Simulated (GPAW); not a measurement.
## ZnO (zincite): plasmons and their dispersion

Aim: the loss function of ZnO (zincite) against energy and momentum transfer, as electron energy-loss or inelastic X-ray scattering sees it.

Method: DFT, LDA, plane-wave PAW (GPAW data sets), scalar-relativistic, RPA, finite momentum transfer, in GPAW 26.7.0.

## (1) The starting structure

It takes space group P6_3mc (No. 186, hexagonal). The conventional cell has a = 3.249 Å, b = 3.249 Å, c = 5.206 Å, α = 90.00°, β = 90.00°, γ = 120.00°. Zn has 4 O at 1.97 to 1.98 Å nearest. Nearest to O lie 4 Zn at 1.97 to 1.98 Å. Farther neighbours and most contacts between anions are not listed.

## (2) Ground state

First the ground state: is it a metal or has it a gap?

This step: DFT, LDA, plane-wave PAW (GPAW data sets), scalar-relativistic, ground state (GPAW 26.7.0).

Input file gs.py:

```python
from ase import Atoms
from ase.dft.bandgap import bandgap
from gpaw import GPAW, PW, FermiDirac

atoms = Atoms(['Zn', 'Zn', 'O', 'O'],
              cell=[[3.249307999988, 0.000000000000, 0.000000000000],
                    [-1.624653999994, 2.813983272710, 0.000000000000],
                    [0.000000000000, 0.000000000000, 5.205709000000]],
              scaled_positions=[[0.666666666667, 0.333333333333, 0.000000000000],
                                [0.333333333333, 0.666666666667, 0.500000000000],
                                [0.333333333333, 0.666666666667, 0.879010000000],
                                [0.666666666667, 0.333333333333, 0.379010000000]],
              pbc=[True, True, True])
atoms.calc = GPAW(mode=PW(400), xc='LDA', kpts={'size': (9, 9, 5), 'gamma': True},
                  occupations=FermiDirac(0.05), maxiter=150, txt='gs.txt')
print('energy (eV)', atoms.get_potential_energy())
print('Fermi level (eV)', atoms.calc.get_fermi_level())
print('valence electrons', atoms.calc.get_number_of_electrons())
print('gap (eV)', bandgap(atoms.calc, output=None)[0])
print('direct gap (eV)', bandgap(atoms.calc, direct=True, output=None)[0])
atoms.calc.write('gs.gpw')
```

Started as:

```
OMP_NUM_THREADS=1 python gs.py
```

Numbers of over 12 decimals in the logs are rounded to 6 here.

The program printed:

```text
__  _  _
 | _ |_)|_||  |
 |__||  | ||/\| - 26.7.0

Versions:
  Python: 3.12.14
  ASE:    3.29.0
  Numpy:  2.5.5
  Scipy:  1.18.1
  Libxc:  7.0.0

Input parameters:
  mode=PW(ecut=400.0),
  kpts=MonkhorstPack(size=(9, 9, 5), gamma=True),
  maxiter=150,
  occupations=Occupations(name='fermi-dirac', width=0.05, fixmagmom=False),
  xc=XC(name='LDA')

Diagonalizing LCAO Hamiltonian
Converting LCAO to pw mode

        O

[...]
|         10 |        -0.844 |     2.000 |
|         11 |        -0.844 |     2.000 |
[...]
|         24 |        17.418 |     0.000 |
|         25 |        17.418 |     0.000 |

Gap: 0.571 eV
Transition (v -> c):
  (s=0, k=0, n=17, [0.00, 0.00, 0.00]) -> (s=0, k=0, n=18, [0.00, 0.00, 0.00])
No difference between direct/indirect transitions

--- standard output ---
energy (eV) -18.001717
Fermi level (eV) 3.864896
valence electrons 36.0
gap (eV) 0.571223
direct gap (eV) 0.571223
[key lines of the parts left out:]
Converged in 9 steps
Free energy:     -18.001731
dipole moment: (-0.000028, 0.000017, -8.230705)  # |e|*Ang
```

Run time: 16 s. Hardware: 1 thread of Arm Neoverse V2, shared host; peak memory 0.15 GiB.

Read-outs, printed or worked out from the files:

| Item | Value |
| --- | --- |
| energy | -18.00 eV |
| Fermi energy | 3.865 eV |
| gap on the k-mesh | 0.5712 eV |
| direct gap on the mesh | 0.5712 eV |
| electrons | 36 |

There is a gap, 0.57 eV on this mesh (points off the mesh can give less).

## (3) Bands for the response

At the fixed density, many empty bands are solved on the mesh of the response, since the spectrum sums over them.

This step: DFT, LDA, plane-wave PAW (GPAW data sets), scalar-relativistic, bands at fixed density (GPAW 26.7.0).

Input file nscf.py:

```python
from ase.dft.bandgap import bandgap
from gpaw import GPAW, FermiDirac

calc = GPAW('gs.gpw').fixed_density(kpts={'size': (12, 12, 6), 'gamma': True}, nbands=49, convergence={'bands': 43},
                                    occupations=FermiDirac(0.001), txt='nscf.txt')
print('gap (eV)', bandgap(calc, output=None)[0])
print('direct gap (eV)', bandgap(calc, direct=True, output=None)[0])
print('top band over the Fermi level (eV)', min(calc.get_eigenvalues(kpt=k)[42] for k in range(len(calc.get_ibz_k_points()))) - calc.get_fermi_level())
calc.write('full.gpw', mode='all')
```

Started as:

```
OMP_NUM_THREADS=1 python nscf.py
```

The program printed:

```text
Diagonalizing LCAO Hamiltonian
Converting LCAO to pw mode
convergence criteria:
- Maximum integral of absolute [eigenst]ate change: 4e-08 eV^2 / valence electron
maximum number of iterations: 150

SCF iterations
|iter     |      energy | eigst |  dens |
|iter:   1||             | +3.37 |       |
|iter:   2||             | +2.33 |       |
|iter:   3||             | +1.74 |       |
[...]
|iter:  15||             | -6.60 |       |
|iter:  16||             | -7.19 |       |
|iter:  17||             | -7.67c|       |
SCF steps: 17
  __  _  _
 | _ |_)|_||  |
 |__||  | ||/\| - 26.7.0

Versions:
  Python: 3.12.14
  ASE:    3.29.0
  Numpy:  2.5.5
  Scipy:  1.18.1
  Libxc:  7.0.0

Input parameters:
  mode=PW(ecut=400.0),
  convergence={'bands': 43},
  gpts=array([15, 15, 25]),
  kpts=MonkhorstPack(size=(12, 12, 6), gamma=True),
  maxiter=150,
  nbands=49,
  occupations=Occupations(name='fermi-dirac', width=0.001, fixmagmom=False),
  parallel={},
  xc=XC(name='LDA')

--- standard output ---
gap (eV) 0.571223
direct gap (eV) 0.571223
top band over the Fermi level (eV) 31.207886
```

Elapsed: 90 s, on 1 thread; peak memory 0.23 GiB.

## (4) Loss at finite momentum

At finite momentum transfer the loss function −Im 1/ε shows plasmons and single-particle transitions.

This step: DFT, LDA, plane-wave PAW (GPAW data sets), scalar-relativistic, RPA, finite momentum transfer (GPAW 26.7.0).

Input file eels.py:

```python
import numpy as np
from gpaw.response.df import DielectricFunction

df = DielectricFunction('full.gpw', frequencies={'type': 'nonlinear', 'domega0': 0.03, 'omega2': 8},
                        ecut=30,
                        eta=0.15,
                        nbands=43,
                        txt='df.txt')
for i, q_c in enumerate([[0.0000000000, 0.0000000000, 0.1666666667], [0.0000000000, 0.0000000000, 0.3333333333], [0.0000000000, 0.0000000000, 0.5000000000]]):
    df.get_eels_spectrum(xc='RPA', q_c=np.array(q_c), filename=f'eels_{i}.csv')
```

Started as:

```
OMP_NUM_THREADS=1 python eels.py
```

The program printed:

```text
Using integrator: PointIntegrator
NonLinearFrequencyDescriptor(from 0.000 to 55.235 eV, 478 points)
Nonperiodic BCs:  [False False False]
Using integrator: PointIntegrator
NonLinearFrequencyDescriptor(from 0.000 to 55.235 eV, 478 points)
Nonperiodic BCs:  [False False False]

Calculating chi0 body with:
    Ground state adapter containing:
    Number of spins: 1
    Number of kpoints: 864
    Number of irreducible kpoints: 100
    Number of completely occupied states: 18
    Number of partially occupied states: 18

    Linear response parametrization:
    q_c: [0.0, 0.0, 0.1666666667]
    Number of frequency points: 478
    Planewave cutoff: 30.0
    Number of bands: 43
    Number of planewaves: 23
    Broadening (eta): 0.15

Integrating chi0 body.

Symmetries of q_c:
    Direct symmetries (Uq -> q): 6
    Indirect symmetries (TUq -> q): 0
In total 6 allowed symmetries.

186 groups of equivalent kpoints. 78.472222% reduction.

Integral kind: spectral function
```

It took 17 s on 1 thread; peak memory 0.23 GiB.

Read-outs, printed or worked out from the files:

```
centre of weight of the strongest loss peak in the window : 20.26 eV
```

The momentum lies along (0.00, 0.00, 1.00); sum at mesh points, not converged in k. The loss function −Im 1/ε(q,E) by energy loss; read off at these points:

```
energy loss (eV)  q = 0.20 Å⁻¹  q = 0.40 Å⁻¹  q = 0.60 Å⁻¹
             0.0             0             0             0
             1.0        0.0138       0.00437       0.00210
             2.0        0.0649        0.0386        0.0180
             3.0        0.0655        0.0697        0.0473
             4.0        0.0948        0.0947        0.0905
             5.0         0.119         0.105        0.0963
             6.0         0.146         0.110         0.110
             7.0         0.190         0.150         0.122
             8.0         0.187         0.155         0.133
             9.0         0.187         0.155         0.142
            10.0         0.185         0.252         0.266
            11.0         0.198         0.205         0.204
            12.0         0.243         0.267         0.280
            13.0         0.258         0.292         0.308
            14.0         0.289         0.270         0.286
            15.0         0.508         0.521         0.481
            16.0         0.696         0.682         0.644
            17.0         0.849         0.765         0.652
            18.0         0.993         0.969         0.921
            19.0          1.42          1.34          1.20
            19.7          1.73          1.56          1.33
            20.0          1.71          1.63          1.33
            20.2          1.72          1.60          1.43
            21.0          1.44          1.26          1.14
            22.0          1.32          1.17         0.944
            23.0         0.914         0.980         0.941
            24.0         0.750         0.803         0.857
            25.0         0.676         0.813         0.896
            26.0         0.740         0.793         0.843
            27.0         0.624         0.643         0.633
            28.0         0.632         0.646         0.641
            29.0         0.567         0.600         0.633
```

The loss function −Im 1/ε(q,E) (q = 0.20 Å⁻¹) has its highest peak at 19.7 eV.

## (5) Results

- centre of weight of the strongest loss peak in the window (loss at finite momentum, q = 0.20 per Å): 20.3 eV

At q = 0.20 Å⁻¹ the loss function has distinct maxima near 17.9 eV, 19.7 eV, 22.0 eV and 25.7 eV. Loss at finite momentum: the centre of weight of the main loss peak, taken over the points above half height, moves from 20.3 eV at q = 0.20 Å⁻¹ to 21.1 eV at 0.60 Å⁻¹. Heights and fine structure depend on the k-mesh and the broadening typed. The window ends at 30 eV, and stronger loss can lie above it. Excitons are missing, and the LDA gap sets the onset of loss too low as a rule.

[Machine, clock and banner lines and Python warnings are left out of the logs.]

[Logs are printed without paths, hosts, clocks, repeated set-up lines and the standing remarks that a program may print on its own settings, such as how far it seeks lower states.]

[Hosts, paths, dates, database ids (printed as entryN), source tags and the programs' standing remarks are cut or masked in the printed files.]
